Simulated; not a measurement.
**N_i (4-fold void) (+1) in a 126-atom cell of Si3N4 (P6_3/m)**

How does the lattice of Si3N4 (P6_3/m) respond to N_i (4-fold void) at charge +1, and which states lie at the filling edge? The model is a cell of 126 host atoms with 1 N put in.

Program: an electronic-structure code. Level of theory: plane-wave PAW DFT, PBEsol; relaxation and single points of a defect supercell at fixed charge in a uniform background. Results are calculated unless marked as measured.

## 1. The starting structure

The cell holds 127 atoms: 54 Si and 73 N. Cell: a = 13.206 Å, b = 13.206 Å, c = 8.731 Å, α = 90.0°, β = 90.0°, γ = 120.0°. It derives from Si3N4 (space group P6_3/m). Nearest the centre at fractional (0.354, 0.639, 0.218): N127 at 0.00 Å, N25 at 2.21 Å, Si2 at 2.21 Å, N29 at 2.21 Å, N35 at 2.21 Å, N71 at 2.54 Å, Si5 at 2.58 Å, Si11 at 2.85 Å. The cell carries charge +1.

The host's dielectric constants go in as inputs: (4.29, 4.29, 4.37) for the electrons alone, (8.29, 8.29, 8.25) with the ions, from a response run on this crystal (DFPT, PBEsol) at that run's own cell.

The cell's shortest repeat is 8.7 Å.

Spin is on, and the cell's moment is fixed at 2 μB.

## 2. Relaxation, PBEsol

Each atom starts 0.05 Å or so off its site in a random direction. Forces are taken at one point at (¼, ¼, ¼). The cell holds 1 electron fewer than the neutral one, with a uniform background that keeps it neutral on the whole. The moment is locked at 2 μB to get this spin state; other moments, where tried, are runs of their own.

File qp1_M2.relax/input.yaml:

```yaml
crystal:
  lattice:
    - [11.43668588, 6.60297367, 0.0]
    - [-11.43668588, 6.60297367, 0.0]
    - [0.0, 0.0, 8.73076733]
  atoms:
    - { symbol: Si, position: [0.01950046, 0.80655545, 0.25] }
    - { symbol: Si, position: [0.3528338, 0.47322211, 0.25] }
    - { symbol: Si, position: [0.68616713, 0.13988878, 0.25] }
    - { symbol: Si, position: [0.21294502, 0.01950046, 0.08333333] }
    - { symbol: Si, position: [0.54627835, 0.68616713, 0.08333333] }
    - { symbol: Si, position: [0.87961168, 0.3528338, 0.08333333] }
    - { symbol: Si, position: [0.13988878, 0.45372165, 0.08333333] }
    - { symbol: Si, position: [0.47322211, 0.12038832, 0.08333333] }
    - { symbol: Si, position: [0.80655545, 0.78705498, 0.08333333] }
    - { symbol: Si, position: [0.19344455, 0.21294502, 0.25] }
    - { symbol: Si, position: [0.52677789, 0.87961168, 0.25] }
    - { symbol: Si, position: [0.86011122, 0.54627835, 0.25] }
    - { symbol: Si, position: [0.12038832, 0.6471662, 0.25] }
    - { symbol: Si, position: [0.45372165, 0.31383287, 0.25] }
    - { symbol: Si, position: [0.78705498, 0.98049954, 0.25] }
    - { symbol: Si, position: [0.31383287, 0.86011122, 0.08333333] }
    - { symbol: Si, position: [0.6471662, 0.52677789, 0.08333333] }
    - { symbol: Si, position: [0.98049954, 0.19344455, 0.08333333] }
    - { symbol: "N", position: [0.0, 0.66666667, 0.25] }
    - { symbol: "N", position: [0.33333333, 0.33333333, 0.25] }
    - { symbol: "N", position: [0.66666667, 0.0, 0.25] }
    - { symbol: "N", position: [0.0, 0.33333333, 0.08333333] }
    - { symbol: "N", position: [0.33333333, 0.0, 0.08333333] }
    - { symbol: "N", position: [0.66666667, 0.66666667, 0.08333333] }
    - { symbol: "N", position: [0.21345843, 0.45653274, 0.25] }
    - { symbol: "N", position: [0.54679176, 0.12319941, 0.25] }
    - { symbol: "N", position: [0.8801251, 0.78986608, 0.25] }
    - { symbol: "N", position: [0.09025902, 0.8801251, 0.08333333] }
    - { symbol: "N", position: [0.42359235, 0.54679176, 0.08333333] }
    - { symbol: "N", position: [0.75692569, 0.21345843, 0.08333333] }
    - { symbol: "N", position: [0.12319941, 0.57640765, 0.08333333] }
    - { symbol: "N", position: [0.45653274, 0.24307431, 0.08333333] }
    - { symbol: "N", position: [0.78986608, 0.90974098, 0.08333333] }
    - { symbol: "N", position: [0.21013392, 0.09025902, 0.25] }
    - { symbol: "N", position: [0.54346726, 0.75692569, 0.25] }
    - { symbol: "N", position: [0.87680059, 0.42359235, 0.25] }
    - { symbol: "N", position: [0.1198749, 0.21013392, 0.08333333] }
    - { symbol: "N", position: [0.45320824, 0.87680059, 0.08333333] }
    - { symbol: "N", position: [0.78654157, 0.54346726, 0.08333333] }
    - { symbol: "N", position: [0.24307431, 0.78654157, 0.25] }
    - { symbol: "N", position: [0.57640765, 0.45320824, 0.25] }
    - { symbol: "N", position: [0.90974098, 0.1198749, 0.25] }
    - { symbol: Si, position: [0.01950046, 0.80655545, 0.58333333] }
    - { symbol: Si, position: [0.3528338, 0.47322211, 0.58333333] }
    - { symbol: Si, position: [0.68616713, 0.13988878, 0.58333333] }
    - { symbol: Si, position: [0.21294502, 0.01950046, 0.41666667] }
    - { symbol: Si, position: [0.54627835, 0.68616713, 0.41666667] }
    - { symbol: Si, position: [0.87961168, 0.3528338, 0.41666667] }
    - { symbol: Si, position: [0.13988878, 0.45372165, 0.41666667] }
    - { symbol: Si, position: [0.47322211, 0.12038832, 0.41666667] }
    - { symbol: Si, position: [0.80655545, 0.78705498, 0.41666667] }
    - { symbol: Si, position: [0.19344455, 0.21294502, 0.58333333] }
    - { symbol: Si, position: [0.52677789, 0.87961168, 0.58333333] }
    - { symbol: Si, position: [0.86011122, 0.54627835, 0.58333333] }
    - { symbol: Si, position: [0.12038832, 0.6471662, 0.58333333] }
    - { symbol: Si, position: [0.45372165, 0.31383287, 0.58333333] }
    - { symbol: Si, position: [0.78705498, 0.98049954, 0.58333333] }
    - { symbol: Si, position: [0.31383287, 0.86011122, 0.41666667] }
    - { symbol: Si, position: [0.6471662, 0.52677789, 0.41666667] }
    - { symbol: Si, position: [0.98049954, 0.19344455, 0.41666667] }
    - { symbol: "N", position: [0.0, 0.66666667, 0.58333333] }
    - { symbol: "N", position: [0.33333333, 0.33333333, 0.58333333] }
    - { symbol: "N", position: [0.66666667, 0.0, 0.58333333] }
    - { symbol: "N", position: [0.0, 0.33333333, 0.41666667] }
    - { symbol: "N", position: [0.33333333, 0.0, 0.41666667] }
    - { symbol: "N", position: [0.66666667, 0.66666667, 0.41666667] }
    - { symbol: "N", position: [0.21345843, 0.45653274, 0.58333333] }
    - { symbol: "N", position: [0.54679176, 0.12319941, 0.58333333] }
    - { symbol: "N", position: [0.8801251, 0.78986608, 0.58333333] }
    - { symbol: "N", position: [0.09025902, 0.8801251, 0.41666667] }
    - { symbol: "N", position: [0.42359235, 0.54679176, 0.41666667] }
    - { symbol: "N", position: [0.75692569, 0.21345843, 0.41666667] }
    - { symbol: "N", position: [0.12319941, 0.57640765, 0.41666667] }
    - { symbol: "N", position: [0.45653274, 0.24307431, 0.41666667] }
    - { symbol: "N", position: [0.78986608, 0.90974098, 0.41666667] }
    - { symbol: "N", position: [0.21013392, 0.09025902, 0.58333333] }
    - { symbol: "N", position: [0.54346726, 0.75692569, 0.58333333] }
    - { symbol: "N", position: [0.87680059, 0.42359235, 0.58333333] }
    - { symbol: "N", position: [0.1198749, 0.21013392, 0.41666667] }
    - { symbol: "N", position: [0.45320824, 0.87680059, 0.41666667] }
    - { symbol: "N", position: [0.78654157, 0.54346726, 0.41666667] }
    - { symbol: "N", position: [0.24307431, 0.78654157, 0.58333333] }
    - { symbol: "N", position: [0.57640765, 0.45320824, 0.58333333] }
    - { symbol: "N", position: [0.90974098, 0.1198749, 0.58333333] }
    - { symbol: Si, position: [0.01950046, 0.80655545, 0.91666667] }
    - { symbol: Si, position: [0.3528338, 0.47322211, 0.91666667] }
    - { symbol: Si, position: [0.68616713, 0.13988878, 0.91666667] }
    - { symbol: Si, position: [0.21294502, 0.01950046, 0.75] }
    - { symbol: Si, position: [0.54627835, 0.68616713, 0.75] }
    - { symbol: Si, position: [0.87961168, 0.3528338, 0.75] }
    - { symbol: Si, position: [0.13988878, 0.45372165, 0.75] }
    - { symbol: Si, position: [0.47322211, 0.12038832, 0.75] }
    - { symbol: Si, position: [0.80655545, 0.78705498, 0.75] }
    - { symbol: Si, position: [0.19344455, 0.21294502, 0.91666667] }
    - { symbol: Si, position: [0.52677789, 0.87961168, 0.91666667] }
    - { symbol: Si, position: [0.86011122, 0.54627835, 0.91666667] }
    - { symbol: Si, position: [0.12038832, 0.6471662, 0.91666667] }
    - { symbol: Si, position: [0.45372165, 0.31383287, 0.91666667] }
    - { symbol: Si, position: [0.78705498, 0.98049954, 0.91666667] }
    - { symbol: Si, position: [0.31383287, 0.86011122, 0.75] }
    - { symbol: Si, position: [0.6471662, 0.52677789, 0.75] }
    - { symbol: Si, position: [0.98049954, 0.19344455, 0.75] }
    - { symbol: "N", position: [0.0, 0.66666667, 0.91666667] }
    - { symbol: "N", position: [0.33333333, 0.33333333, 0.91666667] }
    - { symbol: "N", position: [0.66666667, 0.0, 0.91666667] }
    - { symbol: "N", position: [0.0, 0.33333333, 0.75] }
    - { symbol: "N", position: [0.33333333, 0.0, 0.75] }
    - { symbol: "N", position: [0.66666667, 0.66666667, 0.75] }
    - { symbol: "N", position: [0.21345843, 0.45653274, 0.91666667] }
    - { symbol: "N", position: [0.54679176, 0.12319941, 0.91666667] }
    - { symbol: "N", position: [0.8801251, 0.78986608, 0.91666667] }
    - { symbol: "N", position: [0.09025902, 0.8801251, 0.75] }
    - { symbol: "N", position: [0.42359235, 0.54679176, 0.75] }
    - { symbol: "N", position: [0.75692569, 0.21345843, 0.75] }
    - { symbol: "N", position: [0.12319941, 0.57640765, 0.75] }
    - { symbol: "N", position: [0.45653274, 0.24307431, 0.75] }
    - { symbol: "N", position: [0.78986608, 0.90974098, 0.75] }
    - { symbol: "N", position: [0.21013392, 0.09025902, 0.91666667] }
    - { symbol: "N", position: [0.54346726, 0.75692569, 0.91666667] }
    - { symbol: "N", position: [0.87680059, 0.42359235, 0.91666667] }
    - { symbol: "N", position: [0.1198749, 0.21013392, 0.75] }
    - { symbol: "N", position: [0.45320824, 0.87680059, 0.75] }
    - { symbol: "N", position: [0.78654157, 0.54346726, 0.75] }
    - { symbol: "N", position: [0.24307431, 0.78654157, 0.91666667] }
    - { symbol: "N", position: [0.57640765, 0.45320824, 0.91666667] }
    - { symbol: "N", position: [0.90974098, 0.1198749, 0.91666667] }
    - { symbol: "N", position: [0.353657, 0.639349, 0.218405] }
  host:
    repeats: [1, 1, 3]
    atoms:
      - { symbol: Si, position: [0.01950046, 0.80655545, 0.75] }
      - { symbol: Si, position: [0.3528338, 0.47322211, 0.75] }
      # ... 40 more atoms of the perfect host
total_charge: 1
basis:
  ecutwfc: 420
  xc_grid: 2
hamiltonian:
  xc: pbesol
  pseudopotentials: { kind: paw, paw: { folder: soft_1 }, xc_functional: pbe }
kpoints:
  mp_grid: { grid: [1, 1, 1], shift: [0.25, 0.25, 0.25] }
magnetization:
  spin_polarized: true
  initial_magnetization: 2
  spin_locking: { lock_magnetization: hard }
scf:
  occupations: { method: fixed }
  max_iter: 100
output:
  forces: true
  charged_corrections:
    epsilon: [4.29, 4.29, 4.37]
    static_epsilon: [8.29, 8.29, 8.25]
    defect_position: [0.353657, 0.639349, 0.218405]
relax:
  f_tol: 0.02
  max_steps: 80
  random_displacement: { amplitude: 0.05, seed: 7369 }
checkpoint:
  write: "../qp1_M2.relax.run"
  compress: false
  write_wavefunctions: true
  write_every: 100000
```

The run is started by

```
$ dft run input.yaml --threads 4 --pin off --max-ram 15073MiB --backend cpu --events-out ev --progress --plain --runs-dir out
```

Numbers of over 12 decimals in the logs are rounded to 6 here.

Log:

```text
[... repeated set-up lines and file paths are left out, and long positions are rounded to six places ...]
Engine: dft, aarch64-unknown-linux-gnu
Pseudopotentials: kind: paw
Pseudopotential: Si, paw, valence charge 4, recommended cutoff 420 eV (normal), soft_1/Si.paw
Pseudopotential: N, paw, valence charge 5, recommended cutoff 420 eV (normal), soft_1/N.paw
Functional definition: PBEsol
  exchange = pbesol_x
  correlation = pbesol_c
Crystal: 127 atoms, lattice volume = 1318.628 Å³
Basis set: ecut = 420 eV, 25805 PW (Γ), exchange–correlation on 180×180×120 points (8 copies of the dense FFT grid, shifted against one another)
Bands: 418, of which v1, the nominal top of the filled ones, is band 290 counted from 1 (289 counted from 0)
Symmetry: 1 space group operations
k-points: 1
Non-local potential: Si, projectors of the file, l = 0: 2, l = 1: 2, l = 2: 1
Non-local potential: N, projectors of the file, l = 0: 2, l = 1: 2, l = 2: 1
PAW form: soft (Blöchl's): semilocal exchange-correlation on the pseudo side does not see the compensation charge
PAW frozen core: Si, regenerated for the run's functional, and the local potential with it (the file was generated under x = pbe(κ = 0.804, μ = 0.219515), c = pbe(β = 0.066725))
PAW frozen core: N, regenerated for the run's functional, and the local potential with it (the file was generated under x = pbe(κ = 0.804, μ = 0.219515), c = pbe(β = 0.066725))
PAW one-centre angular grid: Si, 110 points (default); XC on 64 Gauss nodes
PAW one-centre angular grid: N, 110 points (default); XC on 64 Gauss nodes
Initial density: superposition of atomic densities (chi_scale 0.1, normalization cell, long waves kept (reshape's long-wave potential 0.16 eV rms))
Starting moments: Σ|m| = 2 μB on 127 of 127 sites
Initial wavefunctions: pseudopotential atomic-orbital guess
Functional: x = pbesol(κ = 0.804, μ = 0.123457), c = pbesol(β = 0.046)
SCF iter   1: F=—  HF=-61440.608643 eV  |F-HF|=—  |Δ(HF+E_count)|=         —  Δρ=7.80e-2 (↑7.52e-2 ↓7.80e-2)  dr2=3.26e2  dr2_m=1.53e0  M=2.000 μB ∫|m|=2.057 μB  β_m=0.30  ethr=3.10e-3  ⟨swp⟩=7.0  Hψ=3328  notcnv=0  defer=244
preconditioner: auto → Resta (q_TF=auto, 2.379 Å⁻¹)  ε∞=3.6  [insulator: Δε(μ)=0.449 eV  Ē_g=15.340 eV  n_scr=282 (ndim 8)  ℏωp=24.6 eV  f_vac=0.009  ε∞_Penn≈3.6]
spin=Collinear: Resta preconditioning applied to the charge; magnetization (m = ρ↑ − ρ↓) channel mixes plain (no charge-response kernel on spin).
SCF iter   2: F=—  HF=-61362.867186 eV  |F-HF|=—  |Δ(HF+E_count)|=    7.77e1  Δρ=3.93e-2 (↑3.93e-2 ↓3.90e-2)  dr2=8.02e1  dr2_m=8.19e-1  M=2.000 μB ∫|m|=2.332 μB  β_m=0.43  ethr=3.10e-3  ⟨swp⟩=3.5  Hψ=1443  notcnv=0  defer=249
SCF iter   3: F=—  HF=-61341.014885 eV  |F-HF|=—  |Δ(HF+E_count)|=    2.19e1  Δρ=1.50e-2 (↑1.50e-2 ↓1.49e-2)  dr2=5.80e0  dr2_m=1.13e-1  M=2.000 μB ∫|m|=2.163 μB  β_m=0.61  ethr=3.10e-3  ⟨swp⟩=3.0  Hψ=1304  notcnv=0  defer=250
SCF iter   4: F=—  HF=-61340.425659 eV  |F-HF|=—  |Δ(HF+E_count)|=   5.89e-1  Δρ=1.26e-2 (↑7.07e-3 ↓1.26e-2)  dr2=7.51e0  dr2_m=2.50e-1  M=2.000 μB ∫|m|=2.279 μB  β_m=0.52  ethr=1.00e-3  ⟨swp⟩=3.5  Hψ=1374  notcnv=0  defer=250
SCF iter   5: F=—  HF=-61340.522642 eV  |F-HF|=—  |Δ(HF+E_count)|=   9.70e-2  Δρ=7.39e-3 (↑3.80e-3 ↓7.39e-3)  dr2=2.99e0  dr2_m=7.56e-2  M=2.000 μB ∫|m|=2.187 μB  β_m=0.43  ethr=1.00e-3  ⟨swp⟩=4.0  Hψ=1048  notcnv=0  defer=250
SCF iter   6: F=—  HF=-61340.239219 eV  |F-HF|=—  |Δ(HF+E_count)|=   2.83e-1  Δρ=5.42e-3 (↑1.88e-3 ↓5.42e-3)  dr2=1.33e0  dr2_m=5.69e-2  M=2.000 μB ∫|m|=2.216 μB  β_m=0.65  ethr=5.16e-4  ⟨swp⟩=3.0  Hψ=1165  notcnv=0  defer=250
SCF iter   7: F=—  HF=-61340.115906 eV  |F-HF|=—  |Δ(HF+E_count)|=   1.23e-1  Δρ=3.01e-3 (↑4.62e-4 ↓3.01e-3)  dr2=2.83e-1  dr2_m=2.56e-2  M=2.000 μB ∫|m|=2.264 μB  β_m=0.82  ethr=2.29e-4  ⟨swp⟩=3.5  Hψ=1167  notcnv=0  defer=252
[...]
relax step  12: F+E_penalty+E_count = -61346.65497977 eV  Δ(F+E_penalty+E_count) = -3.161e-8 eV  max|allowed force component| = 1.850e-2 eV/Å  Δτ_max = 0.0000 Å  (2 SCF iters, accepted)
NSCF: frozen V_eff on 1 k-points
[...]
SCF converged after 2 iterations
Magnetization: 2.0000 μB (291.0000 up, 289.0000 down)
Absolute magnetization: 2.0934 μB (∫|ρ↑−ρ↓|, with the PAW one-centre terms)
Spin contamination: 0.0060 ħ² per cell (⟨S²⟩ above its minimum at these occupations)
Per-site moments (μB) at R_I (Å): [(1.3842516095276016e-5, 0.713888), (-0.000546038, 0.711799), (0.000704491, 0.713420), [... 124 left out ...]
Free energy (F): -61346.654980 eV
Harris-Foulkes:  -61346.654980 eV  (|F-HF|=2.30e-9)
Internal energy: -61346.654980 eV  (E = F + TS)
E sigma→0 (E₀):  -61346.654980 eV
Fermi energy:    7.991508 (↑ 7.990963, ↓ 7.991508) eV
--- Per-component energies (eV) ---
  E_band       = 506.346266
  E_kinetic    = 12059.890359
  E_local      = -18227.320133  (includes V_loc(G=0)·N_el)
  E_nonlocal   = 3706.703518
  E_hartree    = 6387.803052
  E_xc         = -7421.649120
  E_vxc        = -8192.034395  (∫ρ·V_xc dr)
  E_paw        = -35916.426831  (= ΣΔE_a)
  E_vpaw       = -1616.563532  (= ΣTr[D̂ρ^β])
  E_aug_tail   = 0.065281  (compensation charges beyond the density's cutoff)
  E_ewald      = -21939.476596
  E_core_change = 3.755491  (= ΣΔE_core)
  E_smearing   = -0.000000  (= −TS)
  E_closure    = -0.000000  (closes the sum)
  E_deformation_potential = 16.361172  (in the stress; not in F)
  Σ components = -61346.654980   (vs F -61346.654980, Δ=0.00e0)
--- Forces (eV/Å), atoms counted from 1 ---
  atom   1  Si     0.00084440    -0.00269007     0.00089894
  atom   2  Si    -0.00208866    -0.01849740     0.00087596
  [... 2 atoms left out ...]
  atom   5  Si    -0.00148301     0.00566090    -0.00827375
  [... 1 atom left out ...]
  atom   7  Si    -0.00178514    -0.00520413    -0.00535507
  [... 3 atoms left out ...]
  atom  11  Si     0.00393018     0.00759196     0.00057874
  [... 13 atoms left out ...]
  atom  25  N      0.00695099    -0.00144172     0.00024644
  [... 3 atoms left out ...]
  atom  29  N     -0.00488273    -0.00085567     0.00837715
  [... 5 atoms left out ...]
  atom  35  N      0.00646212    -0.01446377    -0.00031798
  [... 11 atoms left out ...]
  atom  47  Si    -0.00019623     0.00351883     0.00605766
  [... 23 atoms left out ...]
  atom  71  N     -0.00484112     0.00041092    -0.00965769
  [... 55 atoms left out ...]
  atom 127  N      0.00910072    -0.00735142     0.00257352
  max |Σ_I F_I| component: 8.12e-6 eV/Å
--- Charged-cell corrections in eV (Makov–Payne, q = +1.000 e, ε = [8.290, 8.290, 8.250]) ---
  F (periodic)     = -61346.654980  (uncorrected; the corrections below are reported, never added to it)
  E_corr1          = +0.218289  (monopole, q²α_M/2ε̄L, of the cell on which ε is isotropic)
  F Makov-Payne    = -61346.436690  (F + E_corr1; no measured alignment; for a localised charge, not one spread in a band: unchecked)
  no potential alignment in this run, which stands beside a crystal: run the host's input off dft write-host-input, and read the two finished runs by dft place-levels (neither reads a slab, a wire or a sheet, whose cell leaves a vacuum)
--- Band table (eV) ---
  k-point 0 ↑: bands = ["-12.4327", "-9.7246", "-9.5856", "-9.5444", [... 410 left out ...] "17.2313", "17.2392", "17.2687", "17.2809"]
  k-point 0 ↓: bands = ["-11.7256", "-9.7127", "-9.5751", "-9.5345", [... 410 left out ...] "17.2412", "17.2497", "17.2855", "17.2886"]
--- Relaxed structure (12 steps of the walk, 11 accepted, 0 SCFs on fresh bases) ---
  F+E_penalty+E_count = -61346.65497977 eV   max|allowed force component| = 1.850e-2 eV/Å
  atoms:
    - { symbol: Si, position: [0.020489, 0.806288, 0.249764] }
    - { symbol: Si, position: [0.352108, 0.471373, 0.249765] }
    [... 2 atoms left out ...]
    - { symbol: Si, position: [0.546666, 0.681018, 0.073686] }
    [... 1 atom left out ...]
    - { symbol: Si, position: [0.140003, 0.453006, 0.083258] }
    [... 3 atoms left out ...]
    - { symbol: Si, position: [0.527234, 0.893850, 0.249785] }
    [... 13 atoms left out ...]
    - { symbol: N, position: [0.212477, 0.452944, 0.249746] }
    [... 3 atoms left out ...]
    - { symbol: N, position: [0.424699, 0.543808, 0.081835] }
    [... 5 atoms left out ...]
    - { symbol: N, position: [0.521207, 0.745946, 0.249783] }
    [... 11 atoms left out ...]
    - { symbol: Si, position: [0.546665, 0.681027, 0.425860] }
    [... 23 atoms left out ...]
    - { symbol: N, position: [0.424675, 0.543820, 0.417725] }
    [... 55 atoms left out ...]
    - { symbol: N, position: [0.398115, 0.691118, 0.249840] }
```

Elapsed: 14 min, on 4 threads of Arm Neoverse V2, shared host; peak memory 5.6 GiB; 52 min of CPU time.

Step by step:

| step | energy less that of the first step (eV) | largest force component (eV/Å) |
| --- | --- | --- |
| 1 | 0.0000 | 3.6056 |
| 2 | -3.3984 | 2.2209 |
| 3 | -5.3827 | 1.0616 |
| 4 | -5.6568 | 1.7481 |
| 5 | -6.1593 | 1.7979 |
| 6 | -6.4054 | 1.2959 |
| 7 | -6.2702 | 1.3371 |
| 8 | -6.5354 | 0.2809 |
| 9 | -6.5378 | 0.1879 |
| 10 | -6.5431 | 0.0619 |
| 11 | -6.5443 | 0.0185 |
| 12 | -6.5443 | 0.0185 |

Relaxation step 7 was tried and not accepted.

The atoms that moved most (Å, from the sites as typed, ahead of the random displacement, the mean shift of all atoms taken out):

```csv
atom,dx,dy,dz,length
N127,-0.087,0.633,0.274,0.695
N35,-0.132,-0.222,-0.002,0.258
Si11,-0.161,0.095,-0.002,0.187
Si5,0.060,-0.034,-0.084,0.109
Si47,0.060,-0.034,0.080,0.106
N38,-0.042,0.025,-0.012,0.050
N80,-0.041,0.025,0.008,0.049
N29,0.044,-0.015,-0.013,0.048
```

The largest force component ends at 0.0185 eV/Å, within the tolerance of 0.02 eV/Å. The energy fell by 6.54 eV, counted from the randomly displaced start.

Neighbours of N127 at the end:

| atom | distance (Å) |
| --- | --- |
| N35 | 1.411 |
| Si11 | 2.347 |
| Si47 | 2.547 |
| Si5 | 2.548 |
| N71 | 2.596 |
| N29 | 2.597 |
| Si2 | 2.651 |
| N80 | 2.666 |
| N38 | 2.667 |

Among the atoms that came to bonding distance: N35–N127 1.41 Å (from 2.21).

(Part 1 of 2 ends here.)

[Logs are printed without paths, hosts, clocks, repeated set-up lines and the standing remarks that a program may print on its own settings, such as how far it seeks lower states.]

[Hosts, paths, dates, database ids (printed as entryN), source tags and the programs' standing remarks are cut or masked in the printed files.]

[A defect's name tells the site on which it was built; relaxed atoms can leave that site.]

[For some hosts the program warned that the k-mesh of the response run may be too coarse for force constants and the static dielectric constant; such warnings are not shown here.]
